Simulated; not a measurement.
# GaP: band edges against volume, part 3 of 4

How does the volume move the gap of GaP? The cell was relaxed beforehand at this level; its volume lies 3.3 % under that of the starting entry.

DFT LDA, scalar-relativistic, plane waves, PAW.

So far, gap (eV): step 5 (curvature at the band edges, V/V0 1.06) 1.13; step 8 (V/V0 1.03) 1.20; step 11 (V/V0 0.97) 1.29.

**13. Bands over the whole zone, band mesh 18×18×8, V/V0 0.94**

Contents of input.yaml:

```yaml
crystal:
  lattice:
    - [3.7193253968, -2.795e-07, 0.0]
    - [-1.8596624564, 3.2210304183, 0.0]
    - [0.0, 0.0, 6.1441683078]
  atoms:
    - { symbol: Ga, position: [0.6666666667, 0.3333333333, 0.5004191761] }
    - { symbol: Ga, position: [0.3333333333, 0.6666666667, 0.0004191761] }
    - { symbol: P, position: [0.6666666667, 0.3333333333, 0.8735808239] }
    - { symbol: P, position: [0.3333333333, 0.6666666667, 0.3735808239] }
kpoints:
  mp_grid: { grid: [9, 9, 4] }
  band_path:
    path:
      - [[0.0, 0.0, 0.0], [0.5, 0.0, 0.0], [0.33333333, 0.33333333, 0.0], [0.0, 0.0, 0.0], [0.0, 0.0, 0.5], [0.5, 0.0, 0.5], [0.33333333, 0.33333333, 0.5], [0.0, 0.0, 0.5]]
      - [[0.5, 0.0, 0.5], [0.5, 0.0, 0.0]]
      - [[0.33333333, 0.33333333, 0.5], [0.33333333, 0.33333333, 0.0]]
    npoints: 8
hamiltonian:
  xc: lda
scf:
  occupations: { method: gaussian, width: 0.01 }
  n_extra_bands: 10
output:
  eigenvalues: true
  boltztrap: { nscf_kmesh: [18, 18, 8] }
checkpoint:
  read: start.run
  write: ck
  compress: false
  write_wavefunctions: false
  write_every: 100000
```

Run with:

```sh
dft run input.yaml --threads 4 --pin off --max-ram 8192MiB --backend cpu --events-out ev --progress --plain --runs-dir out
```

Numbers of over 12 decimals in the logs are rounded to 6 here.

Output:

```text
[...]
Crystal: 4 atoms, lattice volume = 73.608 Å³
Basis set: ecut = 420 eV, 1425 PW (Γ)
Bands: 28, of which v1, the nominal top of the filled ones, is band 18 counted from 1 (17 counted from 0)
Symmetry: 12 space group operations
[...]
k-points: 36 of 324 (time reversal used)
[...]
--- Band table (eV; the first three rows and the last of 36) ---
  k-point 0: bands = [... 14 lower, 6.8073, 7.9818, 8.2298, 8.2298, 9.6923, 10.6133, 11.6997, 11.6997, ... 6 higher]
  k-point 1: bands = [... 14 lower, 6.9721, 6.9721, 7.9593, 7.9593, 9.9002, 11.3050, 11.9300, 11.9300, ... 6 higher]
  k-point 2: bands = [... 14 lower, 7.4169, 7.4169, 7.4169, 7.4169, 10.5058, 10.5058, 12.5303, 12.5303, ... 6 higher]
  k-point 35: bands = [... 14 lower, 3.6615, 3.6615, 6.2143, 6.2143, 10.6386, 10.6386, 12.7964, 12.7964, ... 6 higher]
[key lines of the parts left out:]
SCF converged after 2 iterations
Free energy (F): -8867.412399 eV
Fermi energy:    8.864434 eV
```

Elapsed: 8.2 s, on 4 threads of Arm Neoverse V2, shared host; peak memory 0.45 GiB; 32 s of CPU time.

The electronic bands at the labelled points (eV, zero at the Fermi level of the run; v1 is the highest filled band, c1 the lowest empty one):

```csv
point,v4,v3,v2,v1,c1,c2,c3,c4
Γ,-2.06,-0.88,-0.64,-0.64,0.83,1.75,2.83,2.83
halfway,-3.93,-3.08,-1.89,-1.41,1.19,2.68,3.54,3.86
M,-5.42,-3.77,-3.55,-2.02,0.60,2.33,2.98,3.83
halfway,-5.46,-4.61,-3.67,-3.14,1.76,2.46,3.81,4.78
K,-6.01,-4.24,-4.24,-3.96,1.07,4.68,4.68,6.13
halfway,-4.48,-3.85,-2.14,-2.06,2.53,2.74,3.45,3.51
Γ,-2.06,-0.88,-0.64,-0.64,0.83,1.75,2.83,2.83
halfway,-1.89,-1.89,-0.91,-0.91,1.04,2.44,3.07,3.07
A,-1.45,-1.45,-1.45,-1.45,1.64,1.64,3.67,3.67
halfway,-3.49,-3.49,-2.39,-2.39,1.68,1.68,3.81,3.81
L,-3.13,-3.13,-3.05,-3.05,0.91,0.91,2.14,2.14
halfway,-4.38,-4.38,-2.79,-2.79,1.58,1.58,3.35,3.35
H,-5.20,-5.20,-2.65,-2.65,1.77,1.77,3.93,3.93
halfway,-3.40,-3.40,-3.17,-3.17,2.56,2.56,3.80,3.80
A,-1.45,-1.45,-1.45,-1.45,1.64,1.64,3.67,3.67
jump to L,-3.13,-3.13,-3.05,-3.05,0.91,0.91,2.14,2.14
halfway,-4.59,-3.58,-2.96,-2.38,0.81,1.05,2.98,3.73
M,-5.42,-3.77,-3.55,-2.02,0.60,2.33,2.98,3.83
jump to H,-5.20,-5.20,-2.65,-2.65,1.77,1.77,3.93,3.93
halfway,-5.80,-4.41,-3.48,-3.48,1.94,3.08,3.08,5.89
K,-6.01,-4.24,-4.24,-3.96,1.07,4.68,4.68,6.13
```

The path shows an indirect gap of 1.24 eV (valence top at Γ, conduction bottom at M). The least direct gap is 1.46 eV.

**14. Effective masses, V/V0 0.94**

input.yaml, the sections that differ from step 13:

```yaml
kpoints:
  mp_grid: { grid: [9, 9, 4] }
output:
  eigenvalues: true
  eigenstates:
    kpoints:
      - [0.0, -0.5, 0.0]
      - [0.004735592, -0.502367796, 0.0]
      - [0.0, -0.495898857, 0.0]
      - [0.0, -0.5, 0.007822998]
      - [0.003348569, -0.498774338, 0.0]
      - [0.00334857, -0.504574231, 0.0]
      - [0.003348569, -0.501674284, 0.005531695]
      - [0.003348569, -0.501674284, -0.005531695]
      [... 204 more points cut here ...]
# crystal, hamiltonian, scf, checkpoint: as in step 13
```

Output:

```text
[...]
Crystal: 4 atoms, lattice volume = 73.608 Å³
Basis set: ecut = 420 eV, 1425 PW (Γ)
Bands: 28, of which v1, the nominal top of the filled ones, is band 18 counted from 1 (17 counted from 0)
Symmetry: 12 space group operations
[...]
k-points: 36 of 324 (time reversal used)
[...]
--- Band table (eV; the first three rows and the last of 36) ---
  k-point 0: bands = [... 14 lower, 6.8073, 7.9818, 8.2298, 8.2298, 9.6923, 10.6133, 11.6997, 11.6997, ... 6 higher]
  k-point 1: bands = [... 14 lower, 6.9721, 6.9721, 7.9593, 7.9593, 9.9002, 11.3050, 11.9300, 11.9300, ... 6 higher]
  k-point 2: bands = [... 14 lower, 7.4169, 7.4169, 7.4169, 7.4169, 10.5058, 10.5058, 12.5303, 12.5303, ... 6 higher]
  k-point 35: bands = [... 14 lower, 3.6615, 3.6615, 6.2143, 6.2143, 10.6386, 10.6386, 12.7964, 12.7964, ... 6 higher]
[key lines of the parts left out:]
SCF converged after 2 iterations
Free energy (F): -8867.412399 eV
Fermi energy:    8.864434 eV
```

It took 8 s on 4 threads; peak memory 0.46 GiB; 31 s of CPU time.

Principal masses from central differences at 0.008 and 0.03 1/Å; none where several bands meet, where no mass tensor could be fitted or where the gap at the point is too small for a parabola. Band extrema:

```
      band          point  k1      k2      k3  valleys in the zone  degeneracy  E - E_VBM (eV)  direct gap there (eV)  m1 (m_e)  m2 (m_e)  m3 (m_e)  DOS mass of one valley (m_e)  conductivity mass (m_e)  non-parabolicity (1/eV)
conduction              M   0    -0.5       0                    3           1           1.236                  2.622     0.122      1.15      1.32                         0.571                    0.306                        -
conduction  (0,0.41,0.34)   0  0.4129  0.3429                   12           1             1.3                  3.203     0.171     0.248      1.39                         0.389                    0.283                        -
conduction              Γ   0       0       0                    1           1           1.462                  1.462     0.128     0.128      1.19                         0.269                    0.182                        -
   valence              Γ   0       0       0                    1           2               0                  1.462         -         -         -                             -                        -                        -
```

At V/V0 = 0.94 the gap is 1.24 eV, from Γ to M, against 1.29 eV (Γ to M) at 0.97.

**15. Another volume, V/V0 0.9**

The next volume of the series.

The cell differs from the one that the last finished run ended in (a 3.719 → 3.668 Å, b 3.719 → 3.668 Å, c 6.144 → 6.049 Å).

Contents of input.yaml:

```yaml
crystal:
  lattice:
    - [3.6678895741, -2.756e-07, 0.0]
    - [-1.8339445484, 3.1764856872, 0.0]
    - [0.0, 0.0, 6.0488610233]
  atoms:
    - { symbol: Ga, position: [0.6666666667, 0.3333333333, 0.5001076863] }
    - { symbol: Ga, position: [0.3333333333, 0.6666666667, 0.0001076863] }
    - { symbol: P, position: [0.6666666667, 0.3333333333, 0.8738923137] }
    - { symbol: P, position: [0.3333333333, 0.6666666667, 0.3738923137] }
kpoints:
  mp_grid: { grid: [9, 9, 4] }
hamiltonian:
  xc: lda
scf:
  occupations: { method: gaussian, width: 0.02 }
output:
  forces: true
  stress: true
  eigenvalues: true
relax:
  adjacent_minimum: "off"
  f_tol: 0.001
  max_steps: 60
  cell: { stress_tol: 0.02, fix: [volume] }
```

Output:

```text
[...]
Crystal: 4 atoms, lattice volume = 70.475 Å³
Basis set: ecut = 420 eV, 1365 PW (Γ)
Bands: 22, of which v1, the nominal top of the filled ones, is band 18 counted from 1 (17 counted from 0)
Symmetry: 12 space group operations
[...]
k-points: 36 of 324 (time reversal used)
[...]
--- Relaxed structure (4 steps of the walk, 4 accepted, 1 SCFs on fresh bases) ---
[...]
cell:  # Å, volume = 70.4753 Å³
    - [3.663938, -2.752877797731719e-7, 0]
    - [-1.831969, 3.173064, 0]
    - [0, 0, 6.061914]
  atoms:
    - { symbol: Ga, position: [0.666667, 0.333333, 0.500682] }
    - { symbol: Ga, position: [0.333333, 0.666667, 0.000682233] }
    - { symbol: P, position: [0.666667, 0.333333, 0.873318] }
    - { symbol: P, position: [0.333333, 0.666667, 0.373318] }
[key lines of the parts left out:]
SCF converged after 5 iterations
Free energy (F): -8867.235675 eV
Fermi energy:    9.464431 eV
P = ⅓ Tr σ = 11.9184 GPa (119.184 kbar)
```

It took 6.4 s on 4 threads; peak memory 0.36 GiB.

**16. Band mesh and path, band mesh 18×18×8, V/V0 0.9**

Contents of input.yaml:

```yaml
crystal:
  lattice:
    - [3.663938493, -2.753e-07, 0.0]
    - [-1.8319690081, 3.1730639505, 0.0]
    - [0.0, 0.0, 6.0619138771]
  atoms:
    - { symbol: Ga, position: [0.6666666667, 0.3333333333, 0.5006822333] }
    - { symbol: Ga, position: [0.3333333333, 0.6666666667, 0.0006822333] }
    - { symbol: P, position: [0.6666666667, 0.3333333333, 0.8733177667] }
    - { symbol: P, position: [0.3333333333, 0.6666666667, 0.3733177667] }
kpoints:
  mp_grid: { grid: [9, 9, 4] }
  band_path:
    path:
      - [[0.0, 0.0, 0.0], [0.5, 0.0, 0.0], [0.33333333, 0.33333333, 0.0], [0.0, 0.0, 0.0], [0.0, 0.0, 0.5], [0.5, 0.0, 0.5], [0.33333333, 0.33333333, 0.5], [0.0, 0.0, 0.5]]
      - [[0.5, 0.0, 0.5], [0.5, 0.0, 0.0]]
      - [[0.33333333, 0.33333333, 0.5], [0.33333333, 0.33333333, 0.0]]
    npoints: 8
hamiltonian:
  xc: lda
scf:
  occupations: { method: gaussian, width: 0.01 }
  n_extra_bands: 10
output:
  eigenvalues: true
  boltztrap: { nscf_kmesh: [18, 18, 8] }
checkpoint:
  read: start.run
  write: ck
  compress: false
  write_wavefunctions: false
  write_every: 100000
```

Output:

```text
[...]
Crystal: 4 atoms, lattice volume = 70.475 Å³
Basis set: ecut = 420 eV, 1365 PW (Γ)
Bands: 28, of which v1, the nominal top of the filled ones, is band 18 counted from 1 (17 counted from 0)
Symmetry: 12 space group operations
[...]
k-points: 36 of 324 (time reversal used)
[...]
--- Band table (eV; the first three rows and the last of 36) ---
  k-point 0: bands = [... 14 lower, 7.3632, 8.5797, 8.8673, 8.8673, 10.4562, 11.5698, 12.2917, 12.2917, ... 6 higher]
  k-point 1: bands = [... 14 lower, 7.5364, 7.5364, 8.5789, 8.5789, 10.6645, 12.1384, 12.5284, 12.5284, ... 6 higher]
  k-point 2: bands = [... 14 lower, 8.0046, 8.0046, 8.0046, 8.0046, 11.2745, 11.2745, 13.1461, 13.1461, ... 6 higher]
  k-point 35: bands = [... 14 lower, 4.0246, 4.0246, 6.7188, 6.7188, 11.2887, 11.2887, 13.3649, 13.3649, ... 6 higher]
[key lines of the parts left out:]
SCF converged after 2 iterations
Free energy (F): -8867.235675 eV
Fermi energy:    9.464570 eV
```

The job ended after 7.8 s (4 threads; peak memory 0.43 GiB).

**17. Effective masses, V/V0 0.9**

input.yaml, the sections that differ from step 16:

```yaml
kpoints:
  mp_grid: { grid: [9, 9, 4] }
output:
  eigenvalues: true
  eigenstates:
    kpoints:
      - [0.0, -0.5, 0.0]
      - [0.004665071, -0.502332535, 0.0]
      - [0.0, -0.49595993, 0.0]
      - [0.0, -0.5, 0.007718268]
      - [0.003298703, -0.49879259, 0.0]
      - [0.003298704, -0.504506113, 0.0]
      - [0.003298704, -0.501649352, 0.00545764]
      - [0.003298704, -0.501649352, -0.00545764]
      [... 204 more points cut here ...]
# crystal, hamiltonian, scf, checkpoint: as in step 16
```

Output:

```text
[...]
Crystal: 4 atoms, lattice volume = 70.475 Å³
Basis set: ecut = 420 eV, 1365 PW (Γ)
Bands: 28, of which v1, the nominal top of the filled ones, is band 18 counted from 1 (17 counted from 0)
Symmetry: 12 space group operations
[...]
k-points: 36 of 324 (time reversal used)
[...]
--- Band table (eV; the first three rows and the last of 36) ---
  k-point 0: bands = [... 14 lower, 7.3632, 8.5797, 8.8673, 8.8673, 10.4562, 11.5698, 12.2917, 12.2917, ... 6 higher]
  k-point 1: bands = [... 14 lower, 7.5364, 7.5364, 8.5789, 8.5789, 10.6645, 12.1384, 12.5284, 12.5284, ... 6 higher]
  k-point 2: bands = [... 14 lower, 8.0046, 8.0046, 8.0046, 8.0046, 11.2745, 11.2745, 13.1461, 13.1461, ... 6 higher]
  k-point 35: bands = [... 14 lower, 4.0246, 4.0246, 6.7188, 6.7188, 11.2887, 11.2887, 13.3649, 13.3649, ... 6 higher]
[key lines of the parts left out:]
SCF converged after 2 iterations
Free energy (F): -8867.235675 eV
Fermi energy:    9.464570 eV
```

Elapsed: 7.8 s, on 4 threads; peak memory 0.45 GiB; 30 s of CPU time.

Principal masses from central differences at 0.008 and 0.03 1/Å; none where several bands meet, where no mass tensor could be fitted or where the gap at the point is too small for a parabola. Band extrema:

| band | point | k1 | k2 | k3 | valleys in the zone | degeneracy | E - E_VBM (eV) | direct gap there (eV) | m1 (m_e) | m2 (m_e) | m3 (m_e) | DOS mass of one valley (m_e) | conductivity mass (m_e) | non-parabolicity (1/eV) |
| --- | --- | --- | --- | --- | --- | --- | --- | --- | --- | --- | --- | --- | --- | --- |
| conduction | M | 0 | -0.5 | 0 | 3 | 1 | 1.159 | 2.628 | 0.12 | 1.13 | 1.28 | 0.559 | 0.3 | 0.23 |
| conduction | (0,0.41,0.34) | 0 | 0.4069 | 0.3364 | 12 | 1 | 1.268 | 3.255 | 0.162 | 0.275 | 1.21 | 0.378 | 0.282 | - |
| conduction | K | 0.3333 | 0.3333 | 0 | 2 | 1 | 1.518 | 5.046 | 0.255 | 0.431 | 0.431 | 0.362 | 0.35 | - |
| valence | Γ | 0 | 0 | 0 | 1 | 2 | 0 | 1.589 | - | - | - | - | - | - |

At V/V0 = 0.9 the gap is 1.16 eV, from Γ to M, against 1.24 eV (Γ to M) at 0.94.

**18. Another volume, V/V0 0.85**

The next volume of the series.

The cell differs from the one that the last finished run ended in (a 3.664 → 3.599 Å, b 3.664 → 3.599 Å, c 6.062 → 5.935 Å).

Contents of input.yaml:

```yaml
crystal:
  lattice:
    - [3.5986675218, -2.704e-07, 0.0]
    - [-1.7993335267, 3.1165376289, 0.0]
    - [0.0, 0.0, 5.9347042131]
  atoms:
    - { symbol: Ga, position: [0.6666666667, 0.3333333333, 0.5001076863] }
    - { symbol: Ga, position: [0.3333333333, 0.6666666667, 0.0001076863] }
    - { symbol: P, position: [0.6666666667, 0.3333333333, 0.8738923137] }
    - { symbol: P, position: [0.3333333333, 0.6666666667, 0.3738923137] }
kpoints:
  mp_grid: { grid: [9, 9, 4] }
hamiltonian:
  xc: lda
scf:
  occupations: { method: gaussian, width: 0.02 }
output:
  forces: true
  stress: true
  eigenvalues: true
relax:
  adjacent_minimum: "off"
  f_tol: 0.001
  max_steps: 60
  cell: { stress_tol: 0.02, fix: [volume] }
```

Output:

```text
[...]
Crystal: 4 atoms, lattice volume = 66.560 Å³
Basis set: ecut = 420 eV, 1291 PW (Γ)
Bands: 22, of which v1, the nominal top of the filled ones, is band 18 counted from 1 (17 counted from 0)
Symmetry: 12 space group operations
[...]
k-points: 36 of 324 (time reversal used)
[...]
cell:  # Å, volume = 66.5600 Å³
    - [3.591597, -2.698841217805062e-7, 2.5982905290385647e-19]
    - [-1.795798, 3.110414, -1.9428353692583043e-19]
    - [4.2849430586602906e-19, -1.225754988590074e-19, 5.958094]
  atoms:
    - { symbol: Ga, position: [0.666667, 0.333333, 0.501116] }
    - { symbol: Ga, position: [0.333333, 0.666667, 0.00111574] }
    - { symbol: P, position: [0.666667, 0.333333, 0.872884] }
    - { symbol: P, position: [0.333333, 0.666667, 0.372884] }
[key lines of the parts left out:]
SCF converged after 4 iterations
Free energy (F): -8866.840833 eV
Fermi energy:    10.295905 eV
P = ⅓ Tr σ = 20.7989 GPa (207.989 kbar)
```

The job ended after 6.4 s (4 threads; peak memory 0.41 GiB).

The relaxation ends with a largest force component of 2.1e-5 eV/Å.

(Part 3 of 4 ends here.)

[Launcher and loader lines and one remark on files are left out of these logs.]

[Logs are printed without paths, hosts, clocks, repeated set-up lines and the standing remarks that a program may print on its own settings, such as how far it seeks lower states.]

[Hosts, paths, dates, database ids (printed as entryN), source tags and the programs' standing remarks are cut or masked in the printed files.]
